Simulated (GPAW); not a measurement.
**TaC: optical spectrum from first principles**

Aim: the dielectric function of TaC, and the optical constants that follow from it. The cell comes from an older database entry, whose edges can differ from later determinations, mostly by under a per cent.

Main program and level: GPAW 26.7.0; DFT, PBE, plane-wave PAW (GPAW data sets), scalar-relativistic, RPA, optical limit.

The database entry behind the starting cell differs from later determinations by our own check (0.1 to 0.3 % short, probably kX units), so it need not match the best structure at ambient conditions.

## (1) Set-up

The structure is cubic, space group Fm-3m (No. 225). The conventional cell has a = 4.446 Å, b = 4.446 Å, c = 4.446 Å, α = 90.00°, β = 90.00°, γ = 90.00°. Nearest to Ta lie 6 C at 2.22 Å. C has 6 Ta at 2.22 Å nearest. Farther neighbours are not listed.

Coordinates:

```cif
data_structure
_symmetry_space_group_name_H-M 'P 1'
_symmetry_Int_Tables_number 1
_cell_length_a 3.1438
_cell_length_b 3.1438
_cell_length_c 3.1438
_cell_angle_alpha 60.000
_cell_angle_beta 60.000
_cell_angle_gamma 60.000
_cell_volume 21.97
loop_
_atom_site_label
_atom_site_type_symbol
_atom_site_fract_x
_atom_site_fract_y
_atom_site_fract_z
_atom_site_occupancy
Ta1 Ta 0.00000 0.00000 0.00000 1
C2 C 0.50000 0.50000 0.50000 1
```

## (2) Bands for the response

At the fixed density, many empty bands are solved on the mesh of the response, since the spectrum sums over them.

This step: DFT, PBE, plane-wave PAW (GPAW data sets), scalar-relativistic, bands at fixed density (GPAW 26.7.0).

Contents of nscf.py:

```python
from ase.dft.bandgap import bandgap
from gpaw import GPAW, FermiDirac

calc = GPAW('gs.gpw').fixed_density(kpts={'size': (17, 17, 17), 'gamma': True}, nbands=34, convergence={'bands': 28},
                                    occupations=FermiDirac(0.05), txt='nscf.txt')
print('gap (eV)', bandgap(calc, output=None)[0])
print('direct gap (eV)', bandgap(calc, direct=True, output=None)[0])
print('top band over the Fermi level (eV)', min(calc.get_eigenvalues(kpt=k)[27] for k in range(len(calc.get_ibz_k_points()))) - calc.get_fermi_level())
calc.write('full.gpw', mode='all')
```

The run is started by

```bash
> OMP_NUM_THREADS=1 python nscf.py
```

Numbers of over 12 decimals in the logs are rounded to 6 here.

Output:

```text
Diagonalizing LCAO Hamiltonian
Converting LCAO to pw mode
convergence criteria:
- Maximum integral of absolute [eigenst]ate change: 4e-08 eV^2 / valence electron
maximum number of iterations: 150

SCF iterations
|iter     |      energy | eigst |  dens |
|iter:   1||             | +3.16 |       |
|iter:   2||             | +1.21 |       |
|iter:   3||             | -0.50 |       |
|iter:   4||             | -1.99 |       |
|iter:   5||             | -3.68 |       |
|iter:   6||             | -5.12 |       |
|iter:   7||             | -6.59 |       |
|iter:   8||             | -7.40c|       |
SCF steps: 8
  __  _  _
 | _ |_)|_||  |
 |__||  | ||/\| - 26.7.0

Versions:
  Python: 3.12.14
  ASE:    3.29.0
  Numpy:  2.5.5
  Scipy:  1.18.1
  Libxc:  7.0.0

Input parameters:
  mode=PW(ecut=500.0),
  convergence={'bands': 28},
  gpts=array([18, 18, 18]),
  kpts=MonkhorstPack(size=(17, 17, 17), gamma=True),
  maxiter=150,
  nbands=34,
  occupations=Occupations(name='fermi-dirac', width=0.05, fixmagmom=False),
  parallel={},
  xc=XC(name='PBE')

--- standard output ---
gap (eV) 0.0
direct gap (eV) 0.0
top band over the Fermi level (eV) 37.209755
```

Wall time 1.8 min (1 thread of Arm Neoverse N1, shared host); peak memory 0.21 GiB.

## (3) Dielectric function, RPA

Transitions between filled and empty bands, summed over the zone, give the optical response, so mesh, band count and broadening shape it.

The induced potential is part of this response.

This step: DFT, PBE, plane-wave PAW (GPAW data sets), scalar-relativistic, RPA, optical limit (GPAW 26.7.0).

Contents of df.py:

```python
from gpaw.response.df import DielectricFunction

df = DielectricFunction('full.gpw', frequencies={'type': 'nonlinear', 'domega0': 0.03, 'omega2': 8},
                        ecut=50,
                        eta=0.15,
                        nbands=28,
                        rate=0.05,
                        txt='df.txt')
for direction in ['x']:
    df.get_dielectric_function(xc='RPA', direction=direction, filename=f'df_{direction}.csv')
```

The run is started by

```bash
> OMP_NUM_THREADS=1 python df.py
```

Output:

```text
Using integrator: PointIntegrator
NonLinearFrequencyDescriptor(from 0.000 to 113.258 eV, 551 points)
Nonperiodic BCs:  [False False False]
Using integrator: PointIntegrator
NonLinearFrequencyDescriptor(from 0.000 to 113.258 eV, 551 points)
Nonperiodic BCs:  [False False False]
Using integrator: PointIntegrator

Calculating chi0 body with:
    Ground state adapter containing:
    Number of spins: 1
    Number of kpoints: 4913
    Number of irreducible kpoints: 165
    Number of completely occupied states: 8
    Number of partially occupied states: 11

    Linear response parametrization:
    q_c: [0.0, 0.0, 0.0]
    Number of frequency points: 551
    Planewave cutoff: 50.0
    Number of bands: 28
    Number of planewaves: 15
    Broadening (eta): 0.15

Integrating chi0 body.

Symmetries of q_c:
    Direct symmetries (Uq -> q): 48
    Indirect symmetries (TUq -> q): 0
In total 48 allowed symmetries.

165 groups of equivalent kpoints. 96.641563% reduction.

Integral kind: spectral function

Calculating chi0 optical extensions with:
    Ground state adapter containing:
    Number of spins: 1
    Number of kpoints: 4913
    Number of irreducible kpoints: 165
    Number of completely occupied states: 8
    Number of partially occupied states: 11

    Linear response parametrization:
    Number of frequency points: 551
    Planewave cutoff: 50.0
    Number of bands: 28
    Number of planewaves: 15
    Broadening (eta): 0.15
Integrating chi0 head and wings.

Symmetries of q_c:
    Direct symmetries (Uq -> q): 48
    Indirect symmetries (TUq -> q): 0
In total 48 allowed symmetries.

165 groups of equivalent kpoints. 96.641563% reduction.

Integral kind: spectral function wings

Calculating drude chi0 with:
    Number of frequency points:551
    Plasma frequency decay rate: 0.05 eV

    Ground state adapter containing:
    Number of spins: 1
    Number of kpoints: 4913
    Number of irreducible kpoints: 165
    Number of completely occupied states: 8
    Number of partially occupied states: 11

Symmetries of q_c:
    Direct symmetries (Uq -> q): 48
    Indirect symmetries (TUq -> q): 0
In total 48 allowed symmetries.

165 groups of equivalent kpoints. 96.641563% reduction.

Integral kind: intraband
Plasma frequency:
[[6.27-0.j 0.  +0.j 0.  -0.j]
 [0.  +0.j 6.27-0.j 0.  -0.j]
 [0.  -0.j 0.  -0.j 6.27-0.j]]
```

Run time: 28 s. Hardware: 1 thread; peak memory 0.23 GiB.

Some rows of df_x.csv (energy; Re and Im without local fields; Re and Im with them):

```text
0.000000, 15752.250586, -0.000000, 15752.211478, -0.000000
0.429336, -182.458718, 54.480634, -182.495242, 54.484003
0.878195, -38.217082, 14.268613, -38.265115, 14.271313
1.347938, -8.751801, 7.930374, -8.788401, 7.934533
1.840057, -2.091664, 6.089158, -2.141487, 6.105901
2.356191, 2.316242, 5.941098, 2.247943, 5.948285
2.898142, 4.877712, 5.583268, 4.799248, 5.553208
3.467895, 8.274803, 6.316558, 8.197658, 6.294306
4.067647, 9.667546, 8.351228, 9.616304, 8.195836
4.699832, 5.098347, 14.422486, 5.271960, 14.399515
5.367152, 0.926959, 10.443787, 0.904911, 10.587018
6.072622, 0.286644, 8.705155, 0.250023, 8.765769
6.819608, 1.575895, 8.936337, 1.530295, 8.964673
7.611886, -0.476161, 6.018489, -0.510525, 6.009606
8.453705, 0.928038, 6.775936, 0.984456, 6.844001
9.349861, -1.585101, 4.527143, -1.662349, 4.695125
10.305790, -1.445576, 4.854929, -1.592237, 5.058208
11.327680, -0.139566, 4.114763, -0.428468, 4.242561
12.422601, -2.017553, 4.134675, -2.299824, 4.014375
13.598673, -2.056811, 2.341624, -2.241096, 2.166837
```

The Im ε, E ∥ x has structure finer than the step of the table below, so its rows give means over 0.5 eV, whole bins alone (the curve runs from 0.305 to 14.0 eV). Peaks (eV: height): 1.56: 9.86, 4.65: 14.5, 6.93: 9.41, 8.77: 9.09.

Sum at mesh points, not converged in k. The Im ε, E ∥ x by photon energy; means over each step:

| photon energy (eV) | Im ε, E ∥ x |
| --- | --- |
| 1.0 | 12.1 |
| 1.5 | 8.65 |
| 2.0 | 6.23 |
| 2.5 | 5.96 |
| 3.0 | 5.30 |
| 3.5 | 6.29 |
| 4.0 | 8.36 |
| 4.5 | 13.4 |
| 5.0 | 13.2 |
| 5.5 | 10.3 |
| 6.0 | 9.22 |
| 6.5 | 8.02 |
| 7.0 | 8.97 |
| 7.5 | 6.79 |
| 8.0 | 6.41 |
| 8.5 | 7.40 |
| 9.0 | 7.20 |
| 9.5 | 4.85 |
| 10.0 | 5.15 |
| 10.5 | 4.66 |
| 11.0 | 4.06 |
| 11.5 | 4.77 |
| 12.0 | 4.85 |
| 12.5 | 3.90 |
| 13.0 | 2.91 |
| 13.5 | 2.33 |

Values under 1 per cm are given as 1; sum at mesh points, not converged in k. Table of absorption coefficient, E ∥ x by photon energy:

| photon energy (eV) | absorption coefficient, E ∥ x (1/cm) |
| --- | --- |
| 0.492 | 5.9e5 |
| 1.010 | 5.3e5 |
| 1.486 | 4.3e5 |
| 1.985 | 3.5e5 |
| 2.508 | 3.2e5 |
| 3.018 | 3.2e5 |
| 3.510 | 3.8e5 |
| 3.980 | 5.0e5 |
| 4.516 | 9.2e5 |
| 4.981 | 1.2e6 |
| 5.515 | 1.2e6 |
| 6.021 | 1.3e6 |
| 6.494 | 1.2e6 |
| 6.985 | 1.5e6 |
| 7.496 | 1.5e6 |
| 8.026 | 1.4e6 |
| 8.516 | 1.5e6 |
| 9.023 | 2.1e6 |
| 9.483 | 1.7e6 |
| 10.026 | 1.8e6 |
| 10.519 | 1.9e6 |
| 11.029 | 1.8e6 |
| 11.479 | 1.9e6 |
| 12.023 | 2.4e6 |
| 12.504 | 2.4e6 |
| 13.000 | 2.3e6 |
| 13.512 | 2.3e6 |

The reflectivity at normal incidence, E ∥ x has structure finer than the step of the table below, so its rows give means over 0.5 eV, whole bins alone (the curve runs from 0.305 to 14.0 eV). Peaks (eV: height): 5.03: 44.6, 7.32: 42.3, 9.02: 49.0, 10.31: 39.6, 13.60: 51.3.

Sum at mesh points, not converged in k. Reflectivity at normal incidence, E ∥ x against photon energy; means over each step:

| photon energy (eV) | reflectivity at normal incidence, E ∥ x (%) |
| --- | --- |
| 1.0 | 86.0 |
| 1.5 | 60.7 |
| 2.0 | 36.1 |
| 2.5 | 27.2 |
| 3.0 | 25.5 |
| 3.5 | 29.9 |
| 4.0 | 34.3 |
| 4.5 | 41.8 |
| 5.0 | 43.9 |
| 5.5 | 40.5 |
| 6.0 | 40.0 |
| 6.5 | 36.0 |
| 7.0 | 39.9 |
| 7.5 | 38.7 |
| 8.0 | 33.8 |
| 8.5 | 35.0 |
| 9.0 | 46.6 |
| 9.5 | 38.2 |
| 10.0 | 36.4 |
| 10.5 | 38.5 |
| 11.0 | 34.8 |
| 11.5 | 33.5 |
| 12.0 | 42.5 |
| 12.5 | 46.4 |
| 13.0 | 48.7 |
| 13.5 | 50.7 |

The loss function −Im 1/ε at q → 0, E ∥ x has structure finer than the step of the table below, so its rows give means over 0.5 eV, whole bins alone (the curve runs from 0.305 to 14.0 eV). Peaks (eV: height): 1.99: 0.165, 7.67: 0.167, 11.18: 0.240.

Sum at mesh points, not converged in k. The loss function −Im 1/ε at q → 0, E ∥ x by energy loss; means over each step:

energy loss (eV), loss function −Im 1/ε at q → 0, E ∥ x and a bar:
```
      1.0      0.015 
      1.5      0.073 ########
      2.0      0.150 ###################
      2.5      0.129 ################
      3.0      0.094 ###########
      3.5      0.060 ######
      4.0      0.053 #####
      4.5      0.054 #####
      5.0      0.074 ########
      5.5      0.095 ###########
      6.0      0.109 #############
      6.5      0.122 ###############
      7.0      0.110 #############
      7.5      0.146 ##################
      8.0      0.156 ####################
      8.5      0.135 #################
      9.0      0.124 ###############
      9.5      0.190 ########################
     10.0      0.187 ########################
     10.5      0.195 #########################
     11.0      0.231 ##############################
     11.5      0.208 ###########################
     12.0      0.174 ######################
     12.5      0.181 #######################
     13.0      0.204 ##########################
     13.5      0.219 ############################
```

The Im ε, E ∥ x has structure finer than the step of the table below, so its rows give means over 0.5 eV, whole bins alone (the curve runs from 0.305 to 14.0 eV). Peaks (eV: height): without local fields 1.56: 9.84, 4.65: 14.5, 6.93: 9.38, 8.77: 8.93; with local fields 1.56: 9.86, 4.65: 14.5, 6.93: 9.41, 8.77: 9.09.

Sum at mesh points, not converged in k. Table of Im ε, E ∥ x by photon energy; means over each step:

| photon energy (eV) | without local fields | with local fields |
| --- | --- | --- |
| 1.0 | 12.1 | 12.1 |
| 1.5 | 8.64 | 8.65 |
| 2.0 | 6.22 | 6.23 |
| 2.5 | 5.96 | 5.96 |
| 3.0 | 5.32 | 5.30 |
| 3.5 | 6.32 | 6.29 |
| 4.0 | 8.49 | 8.36 |
| 4.5 | 13.5 | 13.4 |
| 5.0 | 13.1 | 13.2 |
| 5.5 | 10.2 | 10.3 |
| 6.0 | 9.16 | 9.22 |
| 6.5 | 7.97 | 8.02 |
| 7.0 | 8.94 | 8.97 |
| 7.5 | 6.78 | 6.79 |
| 8.0 | 6.40 | 6.41 |
| 8.5 | 7.32 | 7.40 |
| 9.0 | 7.00 | 7.20 |
| 9.5 | 4.69 | 4.85 |
| 10.0 | 4.98 | 5.15 |
| 10.5 | 4.47 | 4.66 |
| 11.0 | 3.91 | 4.06 |
| 11.5 | 4.66 | 4.77 |
| 12.0 | 4.90 | 4.85 |
| 12.5 | 4.03 | 3.90 |
| 13.0 | 3.09 | 2.91 |
| 13.5 | 2.51 | 2.33 |

Optical constants at common wavelengths, from n + ik = √ε:

| wavelength (nm) | n | k | R (%) | 1/α |
| --- | --- | --- | --- | --- |
| 800 | 1.71 | 2.888 | 56.4 | 22 nm |
| 633 | 1.70 | 1.782 | 35.0 | 28 nm |
| 450 | 2.38 | 1.222 | 26.3 | 29 nm |
| 405 | 2.53 | 1.011 | 24.9 | 32 nm |
| 308 | 3.28 | 1.228 | 33.8 | 20 nm |
| 248 | 2.83 | 2.395 | 44.5 | 8.2 nm |
| 193 | 2.11 | 1.894 | 36.4 | 8.1 nm |

In reflection the computed colour is faintly orange: x = 0.334, y = 0.339, luminous reflectivity 30 %.

## (4) Summary of results

In words: At this level (PBE, RPA) TaC is a metal. The mesh is too coarse to trust the carriers' weight, the reflectivity or the colour to better than tens of per cent. In reflection the computed colour is faintly orange: x = 0.334, y = 0.339, luminous reflectivity 30 %. The carriers' damping of 0.05 eV is typed, not computed; it shapes the response at the lowest energies. Spin-orbit coupling is left out although heavy atoms are present. In this version of GPAW the matrix elements of the optical limit are incomplete, which can lower ε − 1 by up to a tenth where first-row anions or d states rule, and shift it by more in d metals. GPAW's carrier term has the form −ωp²/(ω + i·rate)², which damps like twice the rate and fails at low energy, so the curves leave the lowest energies out. The sum runs over mesh points 0.14 Å⁻¹ apart with no interpolation, so peaks are partly noise of the mesh, and the Drude plasma energy, a sum over the Fermi surface, isn't converged.

[Machine, clock and banner lines and Python warnings are left out of the logs.]

[Logs are printed without paths, hosts, clocks, repeated set-up lines and the standing remarks that a program may print on its own settings, such as how far it seeks lower states.]

[Hosts, paths, dates, database ids (printed as entryN), source tags and the programs' standing remarks are cut or masked in the printed files.]
